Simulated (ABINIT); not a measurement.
# A GW run on KCl (Sylvite) in ABINIT, with inputs changed, part 2 of 2

What do changed inputs do to GW on KCl (Sylvite)?

ABINIT 10.8.3; PBE and many-body steps on it, plane waves. Known limits of the many-body steps: not at the basis limit.

So far. Step 2 (Screening, 4×4×4 mesh, 242 bands, screening to 217.7 eV): Local fields lower ε∞ by 16 %. Step 3 (Base): The gap on the mesh goes from 5.19 eV to 8.14 eV, a correction of +2.95 eV.

## (6) Fewer bands in the self-energy

Level of this step: G0W0 on PBE, plane waves, norm-conserving pseudopotentials (ABINIT).

run.abi reads:

```
acell 3*1.0 Angstrom
rprim 
  -0.000000000000 3.146470000000 3.146470000000
  3.146470000000 0.000000000000 3.146470000000
  3.146470000000 3.146470000000 -0.000000000000
ntypat 2
znucl 19 17
natom 2
typat 1 2
xred 
  0.000000000000 0.000000000000 0.000000000000
  0.500000000000 0.500000000000 0.500000000000
pp_dirpath "pseudos"
pseudos "K.upf, Cl.upf"
ecut 33
ngkpt 4 4 4
nshiftk 1
shiftk 0 0 0
kptopt 1
chksymbreak 0
istwfk *1
occopt 1
irdwfk 1
optdriver 4
nband 18
gwcalctyp 0
ecutsigx 33
symsigma 1
nkptgw 1
kptgw 
  0.0000000000 0.0000000000 0.0000000000
bdgw 
  6 12
ecuteps 8
irdscr 1
ppmodel 1
indata_prefix "in"
outdata_prefix "out"
tmpdata_prefix "tmp"
```

Command:

```bash
$ OMP_NUM_THREADS=1 mpirun -n 4 abinit run.abi > log
```

What it wrote:

```text
.Version 10.8.3 of ABINIT. v10.8.2 released Aug 2026.

 Symmetries : space group Fm -3 m (#225); Bravais cF (face-center cubic)
[... echo of the input left out ...]
== DATASET  1 ==================================================================
-   mpi_nproc: 4, omp_nthreads: 1 (-1 if OMP is not activated)

--- !DatasetInfo
iteration_state: {dtset: 1, }
dimensions: {natom: 2, nkpt: 8, mband: 18, nsppol: 1, nspinor: 1, nspden: 1, mpw: 3839, }
cutoff_energies: {ecut:  33.0, pawecutdg:  -1.0, }
electrons: {nelect:   1.60000000E+01, charge:   0.00000000E+00, occopt:   1.00000000E+00, tsmear:   1.00000000E-02, }

 SIGMA: Calculation of the GW corrections

 Based on a program developped by R.W. Godby, V. Olevano, G. Onida, and L. Reining.
 Incorporated in ABINIT by V. Olevano, G.-M. Rignanese, and M. Torrent.
.Using double precision arithmetic ; gwpc =  8

[... cell and pseudopotentials left out ...]
--------------------------------------------------------------------------------

 ==== K-mesh for the wavefunctions ====
 Number of points in the irreducible wedge :     8
[... list of points left out ...]
 Together with 48 symmetry operations and time-reversal symmetry
 yields    64 points in the full Brillouin Zone.

 ==== Q-mesh for screening function ====
 Number of points in the irreducible wedge :     8
[... list of points left out ...]
 Together with 48 symmetry operations and time-reversal symmetry
 yields    64 points in the full Brillouin Zone.

 vcoul_init : cutoff-mode = AUXILIARY_FUNCTION
 q-points for optical limit:   1
     1)      0.000010    0.000020    0.000030
 setmesh: FFT mesh size selected  =    45x   45x   45
          total number of points  =        91125

 Number of electrons calculated from density =   16.0000; Expected =   16.0000
[...]
number of q-points in BZ                           64
 number of frequencies for dSigma/dE                 9
 frequency step for dSigma/dE [eV]                0.25
 number of omega for Sigma on real axis              0
 max omega for Sigma on real axis  [eV]           0.00
 zcut for avoiding poles [eV]                     0.10

 EPSILON^-1 parameters (SCR file):
 dimension of the eps^-1 matrix on file            459
 dimension of the eps^-1 matrix used               459
 number of plane-waves for wavefunctions          3839
 number of bands                                   242
 number of q-points in IBZ                           8
 number of frequencies                               2
 number of real frequencies                          1
 number of imag frequencies                          1

 matrix elements of self-energy operator (all in [eV])

 Perturbative Calculation

--- !SelfEnergy_ee
iteration_state: {dtset: 1, }
kpoint     : [   0.000,    0.000,    0.000, ]
spin       : 1
KS_gap     :    5.190
QP_gap     :    7.459
Delta_QP_KS:    2.270
data: !SigmaeeData |
     Band     E0 <VxcDFT>   SigX SigC(E0)      Z dSigC/dE  Sig(E)    E-E0       E
        6  -0.231 -14.148 -18.664   3.493   0.827  -0.210 -14.994  -0.846  -1.078
        7  -0.231 -14.148 -18.664   3.493   0.827  -0.210 -14.994  -0.846  -1.078
        8  -0.231 -14.148 -18.664   3.493   0.827  -0.210 -14.994  -0.846  -1.078
        9   4.958  -6.955  -3.245  -2.102   0.885  -0.130  -5.532   1.423   6.381
       10   8.135  -8.956  -4.051  -1.873   0.886  -0.129  -6.271   2.686  10.821
       11   8.135  -8.956  -4.051  -1.873   0.886  -0.129  -6.271   2.686  10.821
       12   8.135  -8.956  -4.051  -1.873   0.886  -0.129  -6.271   2.686  10.821

== END DATASET(S) ==============================================================
================================================================================

 -outvars: echo values of variables after computation  --------
           etotal      0.0000000000E+00
            nband          18
             nkpt           8
          spgroup         225
 [... the other variables as echoed above ...]

 Calculation completed.
```

Elapsed: 5.6 s, on 4 MPI ranks of Arm Neoverse V1, shared host; peak memory 0.91 GiB.

This step gave:

```
G0W0 gap on the points computed              : 7.459 eV
starting gap on the mesh                     : 5.190 eV
k of the valence top                         : 0, 0, 0
k of the conduction bottom                   : 0, 0, 0
Z at the valence top                         : 0.827
Z at the conduction bottom                   : 0.885
least direct G0W0 gap on the computed points : 7.459 eV
```

## (7) Broadening of the poles

Changes to run.abi since step 6:

```diff
@@ -24,3 +24,3 @@
 optdriver 4
-nband 18
+nband 242
 gwcalctyp 0
@@ -36,2 +36,3 @@
 ppmodel 1
+zcut 0.5 eV
 indata_prefix "in"
```

What it wrote:

```text
.Version 10.8.3 of ABINIT. v10.8.2 released Aug 2026.

 Symmetries : space group Fm -3 m (#225); Bravais cF (face-center cubic)
[... echo of the input left out ...]
== DATASET  1 ==================================================================
-   mpi_nproc: 4, omp_nthreads: 1 (-1 if OMP is not activated)

--- !DatasetInfo
iteration_state: {dtset: 1, }
dimensions: {natom: 2, nkpt: 8, mband: 242, nsppol: 1, nspinor: 1, nspden: 1, mpw: 3839, }
cutoff_energies: {ecut:  33.0, pawecutdg:  -1.0, }
[...]
10   8.135  -8.956  -4.051  -3.064   0.868  -0.152  -7.359   1.598   9.733
       11   8.135  -8.956  -4.051  -3.064   0.868  -0.152  -7.359   1.598   9.733
       12   8.135  -8.956  -4.051  -3.064   0.868  -0.152  -7.359   1.598   9.733

== END DATASET(S) ==============================================================
================================================================================

 -outvars: echo values of variables after computation  --------
           etotal      0.0000000000E+00
            nband         242
             nkpt           8
          spgroup         225
 [... the other variables as echoed above ...]

 Calculation completed.
```

It took 37 s on 4 MPI ranks; peak memory 2.3 GiB.

This step gave:

```yaml
g0w0_gap_on_the_points_computed: 8.141 eV
starting_gap_on_the_mesh: 5.190 eV
k_of_the_valence_top: 0, 0, 0
k_of_the_conduction_bottom: 0, 0, 0
least_direct_g0w0_gap_on_the_computed_points: 8.141 eV
```

Against G0W0 in ABINIT (4×4×4 mesh, 242 bands, screening to 217.7 eV, Godby-Needs plasmon pole), the gap moves by +0.000 eV.

## (8) No symmetry in the self-energy

Changes to run.abi since step 7:

```diff
@@ -27,3 +27,3 @@
 ecutsigx 33
-symsigma 1
+symsigma 0
 nkptgw 1
@@ -36,3 +36,2 @@
 ppmodel 1
-zcut 0.5 eV
 indata_prefix "in"
```

What it wrote:

```text
.Version 10.8.3 of ABINIT. v10.8.2 released Aug 2026.

 Symmetries : space group Fm -3 m (#225); Bravais cF (face-center cubic)
[... echo of the input left out ...]
== DATASET  1 ==================================================================
-   mpi_nproc: 4, omp_nthreads: 1 (-1 if OMP is not activated)

--- !DatasetInfo
iteration_state: {dtset: 1, }
dimensions: {natom: 2, nkpt: 8, mband: 242, nsppol: 1, nspinor: 1, nspden: 1, mpw: 3839, }
cutoff_energies: {ecut:  33.0, pawecutdg:  -1.0, }
[...]
10   8.135  -8.956  -4.051  -3.064   0.867  -0.153  -7.360   1.597   9.732
       11   8.135  -8.956  -4.051  -3.064   0.867  -0.153  -7.360   1.597   9.732
       12   8.135  -8.956  -4.051  -3.064   0.867  -0.153  -7.360   1.597   9.732

== END DATASET(S) ==============================================================
================================================================================

 -outvars: echo values of variables after computation  --------
           etotal      0.0000000000E+00
            nband         242
             nkpt           8
          spgroup         225
 [... the other variables as echoed above ...]

 Calculation completed.
```

Wall time 4.7 min (4 MPI ranks); peak memory 2.3 GiB; 19 min of CPU time.

This step gave:

```yaml
g0w0_gap_on_the_points_computed: 8.141 eV
starting_gap_on_the_mesh: 5.190 eV
k_of_the_valence_top: 0, 0, 0
k_of_the_conduction_bottom: 0, 0, 0
least_direct_g0w0_gap_on_the_computed_points: 8.141 eV
```

Against G0W0 in ABINIT (4×4×4 mesh, 242 bands, screening to 217.7 eV, Godby-Needs plasmon pole), the gap moves by +0.000 eV.

## (9) A keyword of another program

Changes to run.abi since step 8:

```diff
@@ -27,3 +27,3 @@
 ecutsigx 33
-symsigma 0
+symsigma 1
 nkptgw 1
@@ -36,2 +36,3 @@
 ppmodel 1
+nomega 100
 indata_prefix "in"
```

What it wrote:

```text
.Version 10.8.3 of ABINIT. v10.8.2 released Aug 2026.

 Symmetries : space group Fm -3 m (#225); Bravais cF (face-center cubic)
================================================================================
 Values of the parameters that define the memory need of the present run
     intxc =       0    ionmov =       0      iscf =       7    lmnmax =       6
     lnmax =       6     mgfft =      45  mpssoang =       3    mqgrid =    3001
     natom =       2  nloc_mem =       1    nspden =       1   nspinor =       1
    nsppol =       1      nsym =      48    n1xccc =    2501    ntypat =       2
    occopt =       1   xclevel =       2
-    mband =         242        mffmem =           1         mkmem =           2
       mpw =        3839          nfft =       91125          nkpt =           8
================================================================================
  Rough estimation (10% accuracy) of disk space for files :
================================================================================

--------------------------------------------------------------------------------
------------- Echo of variables that govern the present computation ------------
--------------------------------------------------------------------------------
 -outvars: echo values of preprocessed input variables --------
            acell      1.8897261259E+00  1.8897261259E+00  1.8897261259E+00 Bohr

             bdgw           6      12
      chksymbreak           0
             ecut      3.30000000E+01 Hartree
          ecuteps      8.00000000E+00 Hartree
         ecutsigx      3.30000000E+01 Hartree
          ecutwfn      3.30000000E+01 Hartree
-          fftalg         312
           irdscr           1
           irdwfk           1

              ixc     -101130
[...]
npweps         459
          npwsigx        3839
           npwwfn        3839
             nsym          48
           ntypat           2
              occ      2.000000  2.000000  2.000000  2.000000  2.000000  2.000000
                       2.000000  2.000000  0.000000  0.000000  0.000000  0.000000
                       0.000000  0.000000  0.000000  0.000000  0.000000  0.000000
                       0.000000  0.000000  0.000000  0.000000  0.000000  0.000000
[...]
0.000000  0.000000  0.000000  0.000000  0.000000  0.000000
   [... 30 further rows ...]
                       0.000000  0.000000  0.000000  0.000000  0.000000  0.000000
                       0.000000  0.000000
        optdriver           4
            rprim     -0.0000000000E+00  3.1464700000E+00  3.1464700000E+00
[...]
3.1464700000E+00  3.1464700000E+00 -0.0000000000E+00
          spgroup         225

             xred      0.0000000000E+00  0.0000000000E+00  0.0000000000E+00
                       5.0000000000E-01  5.0000000000E-01  5.0000000000E-01
            znucl       19.00000   17.00000

================================================================================

 chkinp: Checking input parameters for consistency.

--- !ERROR
message: |
    Found token: `NOMEGA` in the input file.
    This name is not one of the registered input variable names (see
    Action: check your input file. Perhaps you mistyped the input variable,
    or specified "img", although this was not permitted for this input variable.

--- !ERROR
message: |
    Found token: `NOMEGA` in the input file.
    This name is not one of the registered input variable names (see
    Action: check your input file. Perhaps you mistyped the input variable,
    or specified "img", although this was not permitted for this input variable.

--- from the log ---
Found token: `NOMEGA` in the input file.
    This name is not one of the registered input variable names (see
    Action: check your input file. Perhaps you mistyped the input variable,
    or specified "img", although this was not permitted for this input variable.
```

The job ended after 0.74 s (4 MPI ranks; peak memory 0.05 GiB).

The run stopped with an error after 0.74 s.

The program's words: Found token: `NOMEGA` in the input file. This name is not one of the registered input variable names (see Action: check your input file. Perhaps you mistyped the input variable, or specified "img", although this was not permitted for this input variable.

The fault put into this input: a keyword of another program.

## (10) Unknown plasmon-pole model

Changes to run.abi since step 9:

```diff
@@ -35,4 +35,3 @@
 irdscr 1
-ppmodel 1
-nomega 100
+ppmodel 7
 indata_prefix "in"
```

What it wrote:

```text
.Version 10.8.3 of ABINIT. v10.8.2 released Aug 2026.

 Symmetries : space group Fm -3 m (#225); Bravais cF (face-center cubic)
================================================================================
 Values of the parameters that define the memory need of the present run
     intxc =       0    ionmov =       0      iscf =       7    lmnmax =       6
     lnmax =       6     mgfft =      45  mpssoang =       3    mqgrid =    3001
     natom =       2  nloc_mem =       1    nspden =       1   nspinor =       1
    nsppol =       1      nsym =      48    n1xccc =    2501    ntypat =       2
    occopt =       1   xclevel =       2
-    mband =         242        mffmem =           1         mkmem =           2
       mpw =        3839          nfft =       91125          nkpt =           8
================================================================================
  Rough estimation (10% accuracy) of disk space for files :
================================================================================

--------------------------------------------------------------------------------
------------- Echo of variables that govern the present computation ------------
--------------------------------------------------------------------------------
 -outvars: echo values of preprocessed input variables --------
            acell      1.8897261259E+00  1.8897261259E+00  1.8897261259E+00 Bohr

             bdgw           6      12
      chksymbreak           0
             ecut      3.30000000E+01 Hartree
          ecuteps      8.00000000E+00 Hartree
         ecutsigx      3.30000000E+01 Hartree
          ecutwfn      3.30000000E+01 Hartree
-          fftalg         312
           irdscr           1
           irdwfk           1

              ixc     -101130
[...]
pspatm : epsatm=    8.42413758
         --- l  ekb(1:nproj) -->
[...]
pspatm: atomic psp has been read  and splines computed

- Cl Generated using ONCVPSP code by D. R. Hamann
- 17.00000   7.00000  171031                  znucl, zion, pspdat
12 -101130 2 -1 1028                          pspcod,pspxc,lmax,lloc,mmax
     nproj     2     2     2
  pspatm : epsatm=    9.12776517
         --- l  ekb(1:nproj) -->
[...]
1    3.821713    1.107519
             2   -2.938609   -0.805455
 pspatm: atomic psp has been read  and splines computed

   2.80830444E+02                                ecore*ucvol(ha*bohr**3)
--------------------------------------------------------------------------------

 ==== K-mesh for the wavefunctions ====
 Number of points in the irreducible wedge :     8
 Reduced coordinates and weights :

     1)     0.00000000E+00  0.00000000E+00  0.00000000E+00       0.01563
     2)     2.50000000E-01  0.00000000E+00  0.00000000E+00       0.12500
     3)     5.00000000E-01  0.00000000E+00  0.00000000E+00       0.06250
[...]
Together with 48 symmetry operations and time-reversal symmetry
 yields    64 points in the full Brillouin Zone.

 ==== Q-mesh for screening function ====
 Number of points in the irreducible wedge :     8
 Reduced coordinates and weights :

[...]
7)     5.00000000E-01  5.00000000E-01  0.00000000E+00       0.04688
     8)    -2.50000000E-01  5.00000000E-01  2.50000000E-01       0.09375

 Together with 48 symmetry operations and time-reversal symmetry
 yields    64 points in the full Brillouin Zone.

 vcoul_init : cutoff-mode = AUXILIARY_FUNCTION
 q-points for optical limit:   1
     1)      0.000010    0.000020    0.000030
 setmesh: FFT mesh size selected  =    45x   45x   45
          total number of points  =        91125

 Number of electrons calculated from density =   16.0000; Expected =   16.0000
 average of density, n =  0.038056
 r_s =    1.8443
 omega_plasma =   18.8177 [eV]

--- !BUG
message: |
    Wrong ppm%model: 7

--- !BUG
message: |
    Wrong ppm%model: 7

--- from the log ---
Wrong ppm%model: 7
```

Run time: 2.6 s. Hardware: 4 MPI ranks; peak memory 0.21 GiB.

The run stopped with an error after 2.6 s.

The program's words: Wrong ppm%model: 7

The fault put into this input: unknown plasmon-pole model.

## (11) Side by side

Times are wall times on 4 MPI ranks of Arm Neoverse V1, shared host, good to a factor of about two. A run's time includes the screening step that it read.

| run | mesh | bands | screening cutoff (eV) | DFT gap (eV) | gap on the mesh (eV) | direct (eV) | ε∞ used | time |
| --- | --- | --- | --- | --- | --- | --- | --- | --- |
| base | 4×4×4 | 242 | 217.7 | 5.190 | 8.141 | 8.141 | 2.18 | 2.5 min |
| scissors in G | 4×4×4 | 242 | 217.7 | 5.190 | 8.222 | 8.222 | 2.18 | 2.5 min |
| exchange cutoff | 4×4×4 | 242 | 217.7 | 5.190 | 8.039 | 8.039 | 2.18 | 2.1 min |
| fewer bands in the self-energy | 4×4×4 | 18 | 217.7 | 5.190 | 7.459 | 7.459 | 2.18 | 2 min |
| broadening of the poles | 4×4×4 | 242 | 217.7 | 5.190 | 8.141 | 8.141 | 2.18 | 2.5 min |
| no symmetry in the self-energy | 4×4×4 | 242 | 217.7 | 5.190 | 8.141 | 8.141 | 2.18 | 6.5 min |

## (12) Outcome

* base: 8.141 eV
* scissors in G: 8.222 eV
* exchange cutoff: 8.039 eV
* fewer bands in the self-energy: 7.459 eV
* broadening of the poles: 8.141 eV
* no symmetry in the self-energy: 8.141 eV
* known limits: not at the basis limit

Scissors in G: +0.081 eV against base (keys changed: mbpt_sciss). Exchange cutoff: −0.102 eV against base (keys changed: ecutsigx). Fewer bands in the self-energy: −0.682 eV against base (keys changed: nband). Broadening of the poles: no change against base (keys changed: zcut). No symmetry in the self-energy: no change against base (keys changed: symsigma). Bands and cutoff are finite, so the gap is not at the basis limit. The miss can reach some tenths of an eV and take either sign; the mesh is an error of its own. In the G0W0 runs levels were corrected at 1 k point alone, so a gap called «on the mesh» is the least over those, and an edge elsewhere would be missed.

[Paths, hosts, dates, memory and timing lines, banners, echoed tables and standing remarks are left out of the program output.]

[Logs are printed without paths, hosts, clocks, repeated set-up lines and the standing remarks that a program may print on its own settings, such as how far it seeks lower states.]

[Runs of the session that timed out or met a known fault of the program may be left out.]

[Hosts, paths, dates, database ids (printed as entryN), source tags and the programs' standing remarks are cut or masked in the printed files.]

[G0W0 gaps are taken among the corrected bands and points alone; a level outside them can change the order at an edge.]

[Where the unnamed code stands beside ABINIT at settings called matched, ABINIT's density can come from a denser mesh and the files from another edition; pairs whose starting gaps differed by over 0.03 eV were left out, so agreement reads better than it is.]
